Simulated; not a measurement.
**Dielectric function and optical constants of SnSe**

Aim: the dielectric function of SnSe, and the optical constants that follow from it. The cell comes from an older database entry, whose edges can differ from later determinations, mostly by under a per cent.

Calculated with an electronic-structure code; DFT, PBE, plane-wave PAW, default files, scalar-relativistic, independent-particle optical response without local fields.

The database entry behind the starting cell differs from later determinations by our own check (an axis about 0.9 % long against later determinations), so it need not match the best structure at ambient conditions.

### 1. The starting structure

It takes space group Pnma (No. 62, orthorhombic). Conventional cell: a = 11.420 Å, b = 4.190 Å, c = 4.460 Å, α = 90.00°, β = 90.00°, γ = 90.00°. Sn has 5 Se at 2.69 to 3.32 Å nearest. Nearest to Se lie 5 Sn at 2.69 to 3.32 Å. Farther neighbours and most contacts between anions are not listed.

### 2. Spectrum

With the density converged, the vertical transitions are summed over the zone.

The input, input.yaml:

```yaml
crystal:
  lattice:
    - [11.42, 0.0, 0.0]
    - [0.0, 4.19, 0.0]
    - [0.0, 0.0, 4.46]
  atoms:
    - { symbol: Sn, position: [0.877, 0.75, 0.909] }
    - { symbol: Sn, position: [0.623, 0.25, 0.409] }
    - { symbol: Sn, position: [0.377, 0.75, 0.591] }
    - { symbol: Sn, position: [0.123, 0.25, 0.091] }
    - { symbol: Se, position: [0.643, 0.75, 0.984] }
    - { symbol: Se, position: [0.857, 0.25, 0.484] }
    - { symbol: Se, position: [0.143, 0.75, 0.516] }
    - { symbol: Se, position: [0.357, 0.25, 0.016] }
kpoints:
  mp_grid: { grid: [2, 5, 5] }
scf:
  occupations: { method: fixed }
hamiltonian:
  xc: pbe
  pseudopotentials: { kind: paw }
output:
  optics:
    e_range: [0, 20]
    de: 0.05
    sigma: 0.1
    nscf_kmesh: { grid: [4, 6, 6] }
    bands: { spectra_wanted_up_to: 20 }
```

Launch:

```console
$ dft run input.yaml --threads 4 --pin off --max-ram 8192MiB --backend cpu --events-out ev --progress --plain --runs-dir out
```

Numbers of over 12 decimals in the logs are rounded to 6 here.

What it wrote:

```text
Engine: dft, aarch64-unknown-linux-gnu
Pseudopotentials: kind: paw
Pseudopotential: Sn, paw, valence charge 14, recommended cutoff 420 eV (normal), Sn.paw
Pseudopotential: Se, paw, valence charge 16, recommended cutoff 420 eV (normal), Se.paw
Functional definition: PBE
  parameter kappa = 0.804
  parameter beta = 0.066725
  exchange = pbe_x(kappa = kappa, mu = beta*pi^2/3)
  correlation = pbe_c(beta = beta)
Crystal: 8 atoms, lattice volume = 213.410 Å³
Basis set: ecut = 420 eV, 4163 PW (Γ)
Bands: 72, of which v1, the nominal top of the filled ones, is band 60 counted from 1 (59 counted from 0)
Symmetry: 8 space group operations
Space group: Pnma (ITA 62), of the structure as read, at distance tolerance 6.0e-5 Å
k-points: 18 of 50
Non-local potential: Sn, projectors of the file, l = 0: 2, l = 1: 2, l = 2: 2, l = 3: 2
Non-local potential: Se, projectors of the file, l = 0: 2, l = 1: 2, l = 2: 3, l = 3: 1
PAW form: soft (Blöchl's): semilocal exchange-correlation on the pseudo side does not see the compensation charge
PAW one-centre angular grid: Sn, 590 points (default); XC on 64 Gauss nodes
PAW one-centre angular grid: Se, 590 points (default); XC on 64 Gauss nodes
Initial density: superposition of atomic densities (neutral atoms: chi_scale 0, normalization atom), corrected by the library's trained network
Initial wavefunctions: pseudopotential atomic-orbital guess
Functional: x = pbe(κ = 0.804, μ = 0.219515), c = pbe(β = 0.066725)
SCF iter   1: F=—  HF=-45976.536993 eV  |F-HF|=—  |Δ(HF+E_count)|=         —  Δρ=1.28e-3  dr2=3.87e-3  ethr=1.77e-3  ⟨swp⟩=4.9  Hψ=4049  notcnv=0  defer=172
preconditioner: auto → Resta (q_TF=auto, 2.479 Å⁻¹)  ε∞=2.8  [insulator: Δε(μ)=0.871 eV  Ē_g=16.748 eV  n_scr=56 (ndim 8)  ℏωp=22.7 eV  f_vac=0.001  ε∞_Penn≈2.8]
SCF iter   2: F=—  HF=-45976.534307 eV  |F-HF|=—  |Δ(HF+E_count)|=   2.69e-3  Δρ=6.58e-4  dr2=8.15e-4  ethr=3.23e-6  ⟨swp⟩=2.2  Hψ=2613  notcnv=0  defer=180
SCF iter   3: F=—  HF=-45976.534593 eV  |F-HF|=—  |Δ(HF+E_count)|=   2.86e-4  Δρ=2.67e-4  dr2=1.12e-4  ethr=6.79e-7  ⟨swp⟩=2.0  Hψ=1952  notcnv=0  defer=180
SCF iter   4: F=—  HF=-45976.534679 eV  |F-HF|=—  |Δ(HF+E_count)|=   8.55e-5  Δρ=8.22e-5  dr2=1.27e-5  ethr=9.37e-8  ⟨swp⟩=2.4  Hψ=1836  notcnv=0  defer=143
SCF iter   5: F=—  HF=-45976.534686 eV  |F-HF|=—  |Δ(HF+E_count)|=   7.50e-6  Δρ=1.86e-5  dr2=8.49e-7  ethr=1.06e-8  ⟨swp⟩=2.0  Hψ=2136  notcnv=0  defer=106
SCF iter   6: F=—  HF=-45976.534663 eV  |F-HF|=—  |Δ(HF+E_count)|=   2.32e-5  Δρ=7.99e-6  dr2=1.16e-7  ethr=7.07e-10  ⟨swp⟩=2.0  Hψ=2276  notcnv=0  defer=100
SCF iter   7: F=—  HF=-45976.534663 eV  |F-HF|=—  |Δ(HF+E_count)|=   1.12e-7  Δρ=1.85e-6  dr2=5.97e-9  ethr=9.64e-11  ⟨swp⟩=2.0  Hψ=1556  notcnv=0  defer=100
SCF iter   8: F=—  HF=-45976.534663 eV  |F-HF|=—  |Δ(HF+E_count)|=   2.56e-9  Δρ=4.24e-7  dr2=3.57e-10  ethr=4.98e-12  ⟨swp⟩=2.0  Hψ=2276  notcnv=0  defer=100
SCF iter   9: F=—  HF=-45976.534663 eV  |F-HF|=—  |Δ(HF+E_count)|=  4.29e-10  Δρ=8.82e-8  dr2=1.73e-11  ethr=1.00e-12  ⟨swp⟩=2.0  Hψ=1481  notcnv=0  defer=100
SCF iter  10: F=-45976.534663 eV  HF=-45976.534663 eV  |F-HF|=1.46e-11  |Δ(HF+E_count)|=  7.28e-12  Δρ=3.21e-8  dr2=2.60e-12  ethr=1.00e-12  ⟨swp⟩=10.1  Hψ=5883  notcnv=0
SCF 1 converged in 10 iterations: F = -45976.534663 eV  dr2 = 2.60e-12
  greatest PAW one-centre occupation: 1.000 electrons in one spin orbital (limit 2), on the Se atom at site 6 (counted from 0), in its partial waves of l = 2
NSCF: frozen V_eff on 48 k-points
output.optics: what the bands over the 167 summed would add to eps1, eps2 and the energy-loss function is held between a lower and an upper bound (6 Lanczos steps). eps1, eps2 and their loss function (loss_summed_bands) are given on every row as the summed bands alone make them. Along an axis, on a row where the two bounds hold the loss function to about 1 % of the greater of itself and 0.5 % of |1/eps|, its cell (loss_completed) is given, with the completed eps1 and eps2 that it is formed of (a cell that is left empty reads nan in the table and null in the record). The two bounds hold it so along every axis on all 401 rows up to 20.000 eV. [rest of the remark cut]
SCF converged after 10 iterations
Free energy (F): -45976.534663 eV
Harris-Foulkes:  -45976.534663 eV  (|F-HF|=1.46e-11)
Internal energy: -45976.534663 eV  (E = F + TS)
E sigma→0 (E₀):  -45976.534663 eV
Fermi energy:    8.958617 eV
--- Per-component energies (eV) ---
  E_band       = -1878.065051
  E_kinetic    = 1217.345718
  E_local      = -13279.344515  (includes V_loc(G=0)·N_el)
  E_nonlocal   = -2513.932208
  E_hartree    = 7002.803187
  E_xc         = -1950.538452
  E_vxc        = -780.066533  (∫ρ·V_xc dr)
  E_paw        = -24179.705248  (= ΣΔE_a)
  E_vpaw       = -527.671516  (= ΣTr[D̂ρ^β])
  E_aug_tail   = -0.002337  (compensation charges beyond the density's cutoff)
  E_ewald      = -12273.160808
  E_smearing   = -0.000000  (= −TS)
  E_closure    = 0.000000  (closes the sum)
  Σ components = -45976.534663   (vs F -45976.534663, Δ=0.00e0)
--- Band table (eV; the first three rows and the last of 18) ---
  k-point 0: bands = [... 56 lower, 7.4928, 7.8446, 8.2632, 8.4800, 9.8377, 12.0056, 12.0889, 12.1123, ... 8 higher]
  k-point 1: bands = [... 56 lower, 7.6161, 7.9203, 8.4502, 8.4890, 10.0098, 10.8585, 11.4652, 11.5955, ... 8 higher]
  k-point 2: bands = [... 56 lower, 7.9069, 8.3470, 8.8117, 8.9586, 10.0075, 10.1568, 10.5329, 10.8191, ... 8 higher]
  k-point 17: bands = [... 56 lower, 7.3032, 7.3032, 7.6899, 7.6899, 11.5487, 11.5487, 12.0268, 12.0268, ... 8 higher]
```

It took 6.8 min on 4 threads of Arm Neoverse V1, shared host; peak memory 4 GiB.

In the SCF lines HF is the Harris–Foulkes energy and dr2 the Hartree energy of the density residual, in eV; the loop may stop once dr2 is under the threshold and the program's other checks hold. Hψ counts applications of the Hamiltonian.

This step gave:

| Property | Result |
| --- | --- |
| electronic dielectric constant ε∞, mean over x, y and z (by symmetry where fewer were run) | 21.32 |
| absorption onset, first axis (α over 10⁴ cm⁻¹, or the direct gap if that lies higher) | 1.121 eV |
| main peak of Im epsilon, first axis | 1.949 eV |
| centre of weight of the strongest loss peak in the window | 16.16 eV |
| photocurrent from vertical transitions in a film 500 nm thick on a perfect mirror (two passes), AM1.5G, no front reflection, all carriers collected | 55.81 mA/cm² |
| least direct gap on the mesh | 0.7155 eV |
| bands summed | 167 |
| spectra valid up to | 29.50 eV |
| program's estimate of the k-sum error in Im epsilon | 0.12 % |
| electrons in the f-sum | 63.39 |

Im ε against photon energy; read off at these points:

| photon energy (eV) | E ∥ x | E ∥ y | E ∥ z |
| --- | --- | --- | --- |
| 0.00 | 0 | 0 | 0 |
| 0.50 | 2.1e-4 | 0.0133 | 3.5e-5 |
| 1.00 | 0.511 | 3.79 | 3.36 |
| 1.50 | 11.7 | 19.7 | 17.7 |
| 2.00 | 24.9 | 42.8 | 26.3 |
| 2.10 | 22.3 | 44.8 | 29.1 |
| 2.50 | 16.2 | 27.6 | 34.8 |
| 3.00 | 18.5 | 20.5 | 25.1 |
| 3.15 | 20.9 | 19.3 | 23.4 |
| 3.50 | 18.9 | 16.6 | 19.3 |
| 4.00 | 17.1 | 11.2 | 10.9 |
| 4.50 | 12.9 | 9.06 | 8.30 |
| 5.00 | 9.84 | 6.37 | 5.45 |
| 5.50 | 10.2 | 5.69 | 5.83 |
| 6.00 | 4.64 | 5.28 | 3.86 |
| 6.50 | 3.29 | 3.90 | 3.54 |
| 7.00 | 3.43 | 3.09 | 3.06 |
| 7.50 | 3.09 | 3.10 | 2.70 |
| 8.00 | 2.92 | 3.19 | 3.91 |
| 8.50 | 2.99 | 2.98 | 2.83 |
| 9.00 | 2.58 | 2.33 | 2.39 |
| 9.50 | 2.39 | 1.93 | 2.18 |
| 10.00 | 1.46 | 1.54 | 1.83 |
| 10.50 | 1.37 | 1.24 | 1.59 |
| 11.00 | 0.985 | 1.06 | 1.20 |
| 11.50 | 0.806 | 0.914 | 0.915 |
| 12.00 | 0.649 | 0.805 | 0.802 |
| 12.50 | 0.519 | 0.715 | 0.711 |
| 13.00 | 0.502 | 0.596 | 0.617 |
| 13.50 | 0.513 | 0.493 | 0.526 |
| 14.00 | 0.504 | 0.491 | 0.529 |
| 14.50 | 0.439 | 0.431 | 0.434 |
| 15.00 | 0.376 | 0.368 | 0.406 |
| 15.50 | 0.370 | 0.369 | 0.381 |
| 16.00 | 0.328 | 0.341 | 0.353 |
| 16.50 | 0.289 | 0.320 | 0.328 |
| 17.00 | 0.262 | 0.311 | 0.299 |
| 17.50 | 0.233 | 0.279 | 0.278 |
| 18.00 | 0.191 | 0.234 | 0.215 |
| 18.50 | 0.164 | 0.217 | 0.215 |
| 19.00 | 0.152 | 0.190 | 0.176 |
| 19.50 | 0.135 | 0.164 | 0.154 |
| 20.00 | 0.130 | 0.145 | 0.142 |

Table of Re ε by photon energy:

| photon energy (eV) | E ∥ x | E ∥ y | E ∥ z |
| --- | --- | --- | --- |
| 0.0 | 18.2 | 24.0 | 21.7 |
| 0.5 | 19.1 | 25.9 | 23.0 |
| 1.0 | 22.6 | 30.0 | 29.3 |
| 1.5 | 34.1 | 40.1 | 32.0 |
| 2.0 | 14.2 | 20.9 | 25.6 |
| 2.5 | 9.24 | -1.16 | 9.97 |
| 3.0 | 11.0 | -1.34 | -1.56 |
| 3.5 | 2.81 | -6.03 | -9.26 |
| 4.0 | -1.33 | -6.05 | -7.86 |
| 4.5 | -3.32 | -5.81 | -5.97 |
| 5.0 | -4.15 | -4.34 | -4.38 |
| 5.5 | -5.50 | -3.54 | -3.43 |
| 6.0 | -5.95 | -3.46 | -3.09 |
| 6.5 | -2.79 | -2.74 | -2.33 |
| 7.0 | -3.11 | -2.16 | -2.04 |
| 7.5 | -2.16 | -1.89 | -1.09 |
| 8.0 | -1.70 | -1.73 | -1.18 |
| 8.5 | -1.80 | -1.79 | -1.91 |
| 9.0 | -1.77 | -2.09 | -1.55 |
| 9.5 | -2.13 | -1.77 | -1.57 |
| 10.0 | -2.00 | -1.68 | -1.58 |
| 10.5 | -1.65 | -1.35 | -1.35 |
| 11.0 | -1.45 | -1.15 | -1.36 |
| 11.5 | -1.18 | -0.958 | -1.06 |
| 12.0 | -0.904 | -0.787 | -0.822 |
| 12.5 | -0.679 | -0.668 | -0.681 |
| 13.0 | -0.436 | -0.521 | -0.493 |
| 13.5 | -0.357 | -0.386 | -0.392 |
| 14.0 | -0.251 | -0.232 | -0.257 |
| 14.5 | -0.203 | -0.171 | -0.184 |
| 15.0 | -0.0886 | -0.0512 | -0.0666 |
| 15.5 | -0.00571 | 0.0304 | -6.9e-4 |
| 16.0 | 0.0421 | 0.0887 | 0.0762 |
| 16.5 | 0.0948 | 0.153 | 0.130 |
| 17.0 | 0.171 | 0.213 | 0.187 |
| 17.5 | 0.216 | 0.236 | 0.213 |
| 18.0 | 0.278 | 0.284 | 0.276 |
| 18.5 | 0.345 | 0.344 | 0.349 |
| 19.0 | 0.401 | 0.380 | 0.379 |
| 19.5 | 0.463 | 0.435 | 0.443 |
| 20.0 | 0.520 | 0.485 | 0.498 |

Values under 1 per cm are given as 1. Absorption coefficient against photon energy:

| photon energy (eV) | E ∥ x (1/cm) | E ∥ y (1/cm) | E ∥ z (1/cm) |
| --- | --- | --- | --- |
| 0.00 | 1 | 1 | 1 |
| 1.00 | 5448 | 34972 | 31400 |
| 2.00 | 5.5e5 | 7.4e5 | 4.8e5 |
| 3.00 | 7.0e5 | 1.0e6 | 1.1e6 |
| 4.00 | 1.2e6 | 1.2e6 | 1.3e6 |
| 5.00 | 1.4e6 | 1.2e6 | 1.2e6 |
| 6.00 | 1.6e6 | 1.3e6 | 1.2e6 |
| 7.00 | 1.4e6 | 1.2e6 | 1.2e6 |
| 8.00 | 1.3e6 | 1.3e6 | 1.3e6 |
| 9.00 | 1.4e6 | 1.5e6 | 1.4e6 |
| 10.00 | 1.5e6 | 1.4e6 | 1.4e6 |
| 11.00 | 1.4e6 | 1.3e6 | 1.4e6 |
| 12.00 | 1.2e6 | 1.2e6 | 1.2e6 |
| 13.00 | 9.8e5 | 1.1e6 | 1.1e6 |
| 14.00 | 9.1e5 | 8.8e5 | 9.2e5 |
| 15.00 | 7.4e5 | 7.0e5 | 7.4e5 |
| 16.00 | 6.2e5 | 5.9e5 | 6.1e5 |
| 17.00 | 4.6e5 | 4.9e5 | 5.0e5 |
| 18.00 | 3.1e5 | 3.7e5 | 3.5e5 |
| 19.00 | 2.3e5 | 2.9e5 | 2.7e5 |
| 20.00 | 1.8e5 | 2.1e5 | 2.0e5 |

Table of refractive index n and extinction k by photon energy:

| photon energy (eV) | n, E ∥ x | k, E ∥ x | n, E ∥ y | k, E ∥ y |
| --- | --- | --- | --- | --- |
| 0 | 4.27 | 0 | 4.90 | 0 |
| 1 | 4.75 | 0.0538 | 5.49 | 0.345 |
| 2 | 4.63 | 2.69 | 5.85 | 3.66 |
| 3 | 4.03 | 2.30 | 3.10 | 3.31 |
| 4 | 2.82 | 3.04 | 1.83 | 3.06 |
| 5 | 1.81 | 2.72 | 1.30 | 2.45 |
| 6 | 0.893 | 2.60 | 1.19 | 2.21 |
| 7 | 0.871 | 1.97 | 0.897 | 1.72 |
| 8 | 0.916 | 1.59 | 0.975 | 1.64 |
| 9 | 0.823 | 1.56 | 0.721 | 1.62 |
| 10 | 0.489 | 1.50 | 0.548 | 1.41 |
| 11 | 0.389 | 1.27 | 0.456 | 1.17 |
| 12 | 0.323 | 1.00 | 0.412 | 0.978 |
| 13 | 0.339 | 0.742 | 0.368 | 0.810 |
| 14 | 0.395 | 0.638 | 0.395 | 0.622 |
| 15 | 0.386 | 0.487 | 0.400 | 0.460 |
| 16 | 0.432 | 0.380 | 0.470 | 0.363 |
| 17 | 0.492 | 0.266 | 0.543 | 0.286 |
| 18 | 0.555 | 0.172 | 0.571 | 0.205 |
| 19 | 0.644 | 0.118 | 0.635 | 0.150 |
| 20 | 0.727 | 0.0895 | 0.704 | 0.103 |

Loss function −Im 1/ε at q → 0 against energy loss; read off at these points:

| energy loss (eV) | E ∥ x | E ∥ y | E ∥ z |
| --- | --- | --- | --- |
| 0.50 | 0 | 2.0e-5 | 0 |
| 1.00 | 0.00100 | 0.00415 | 0.00387 |
| 1.50 | 0.00900 | 0.00986 | 0.0132 |
| 2.00 | 0.0303 | 0.0189 | 0.0195 |
| 2.50 | 0.0465 | 0.0361 | 0.0266 |
| 3.00 | 0.0399 | 0.0486 | 0.0397 |
| 3.50 | 0.0517 | 0.0532 | 0.0421 |
| 4.00 | 0.0580 | 0.0692 | 0.0603 |
| 4.50 | 0.0727 | 0.0782 | 0.0794 |
| 5.00 | 0.0863 | 0.107 | 0.111 |
| 5.50 | 0.0759 | 0.127 | 0.127 |
| 6.00 | 0.0814 | 0.132 | 0.158 |
| 6.50 | 0.177 | 0.172 | 0.197 |
| 7.00 | 0.160 | 0.218 | 0.226 |
| 7.50 | 0.217 | 0.235 | 0.319 |
| 8.00 | 0.256 | 0.242 | 0.234 |
| 8.50 | 0.245 | 0.247 | 0.243 |
| 9.00 | 0.264 | 0.238 | 0.294 |
| 9.50 | 0.233 | 0.282 | 0.302 |
| 10.00 | 0.238 | 0.296 | 0.314 |
| 10.50 | 0.299 | 0.370 | 0.365 |
| 11.00 | 0.319 | 0.433 | 0.366 |
| 11.50 | 0.397 | 0.521 | 0.466 |
| 12.00 | 0.524 | 0.636 | 0.608 |
| 12.50 | 0.711 | 0.747 | 0.734 |
| 13.00 | 1.14 | 0.950 | 0.990 |
| 13.50 | 1.31 | 1.26 | 1.22 |
| 14.00 | 1.59 | 1.67 | 1.53 |
| 14.50 | 1.88 | 2.00 | 1.95 |
| 15.00 | 2.52 | 2.67 | 2.40 |
| 15.50 | 2.70 | 2.69 | 2.63 |
| 15.85 | 2.91 | 2.75 | 2.76 |
| 15.90 | 2.95 | 2.75 | 2.75 |
| 16.00 | 3.00 | 2.75 | 2.71 |
| 16.50 | 3.12 | 2.55 | 2.63 |
| 17.00 | 2.68 | 2.19 | 2.40 |
| 17.50 | 2.31 | 2.09 | 2.27 |
| 18.00 | 1.68 | 1.73 | 1.76 |
| 18.50 | 1.12 | 1.31 | 1.28 |
| 19.00 | 0.825 | 1.05 | 1.01 |
| 19.50 | 0.580 | 0.759 | 0.701 |
| 20.00 | 0.453 | 0.566 | 0.528 |

At chosen wavelengths:

| wavelength (nm) | n x | k x | R (%) x | 1/α x | n y | k y | R (%) y | 1/α y |
| --- | --- | --- | --- | --- | --- | --- | --- | --- |
| 1550 | 4.55 | 0.015 | 40.9 | 8.3 µm | 5.37 | 0.284 | 47.2 | 435 nm |
| 1064 | 5.00 | 0.105 | 44.4 | 803 nm | 5.79 | 0.423 | 50.0 | 200 nm |
| 800 | 5.93 | 1.298 | 52.3 | 49 nm | 6.53 | 1.738 | 56.2 | 37 nm |
| 450 | 3.75 | 2.080 | 44.2 | 17 nm | 3.05 | 3.414 | 56.5 | 10 nm |
| 365 | 3.46 | 2.859 | 50.7 | 10 nm | 2.67 | 3.494 | 58.4 | 8.3 nm |
| 308 | 2.78 | 3.052 | 52.9 | 8.0 nm | 1.81 | 3.027 | 57.5 | 8.1 nm |
| 193 | 0.78 | 1.998 | 56.3 | 7.7 nm | 1.00 | 1.957 | 49.0 | 7.8 nm |

Rows near the edge hang on the gap, which this functional as a rule makes too small, and phonon-assisted absorption is left out.

In reflection the computed colour is light grey: x = 0.316, y = 0.333, luminous reflectivity 55 %.

The f-sum over the summed bands holds 63.4 of the cell's 120 electrons outside the frozen cores. Up to 20 eV the strength has a mean oscillator energy of 3.8 eV, well above the main peak, so higher transitions carry much of it.

### 3. What came out

* electronic dielectric constant ε∞, mean over x, y and z (by symmetry where fewer were run) (independent particles): 21.3
* absorption onset, first axis (α over 10⁴ cm⁻¹, or the direct gap if that lies higher): 1.12 eV
* main peak of Im epsilon, first axis: 1.95 eV
* centre of weight of the strongest loss peak in the window, first axis: 16.2 eV
* photocurrent from vertical transitions in a film 500 nm thick on a perfect mirror (two passes), AM1.5G, no front reflection, all carriers collected: 55.8 mA/cm²

In words: At this level (PBE, independent particles) SnSe has a mean ε∞ = 21.3 and n = 4.55 at 1550 nm (E ∥ x); absorption sets in near 1.1 eV, and Im ε peaks at 1.9 eV (E ∥ x). The absorption coefficient passes 10⁴ cm⁻¹ only at 1.12 eV, 0.41 eV above the least direct gap: the lowest transitions are weak or forbidden for this polarisation, or few states take part. Distinct maxima of Im ε, read by a parabola through the highest points, lie at 1.95 eV (25), 3.15 eV (21) and 6.71 eV (4.4) for E ∥ x. The static values by axis are 18.24 (x), 23.97 (y), 21.74 (z). The f-sum over the summed bands holds 63.4 of the cell's 120 electrons outside the frozen cores. Up to 20 eV the strength has a mean oscillator energy of 3.8 eV, well above the main peak, so higher transitions carry much of it. In reflection the computed colour is light grey: x = 0.316, y = 0.333, luminous reflectivity 55 %. Excitons and phonon-assisted transitions are missing, and so are local fields; PBE gaps are as a rule too small, which pulls the onset down and ε∞ up. In the base run ε includes the program's bounded estimate of what the bands above those summed add. Spin-orbit coupling is left out although heavy atoms are present. Besides steps told in other documents, this task had 1 step that ran out of time; those not told in a step above aren't shown.

[Logs are printed without paths, hosts, clocks, repeated set-up lines and the standing remarks that a program may print on its own settings, such as how far it seeks lower states.]

[Hosts, paths, dates, database ids (printed as entryN), source tags and the programs' standing remarks are cut or masked in the printed files.]
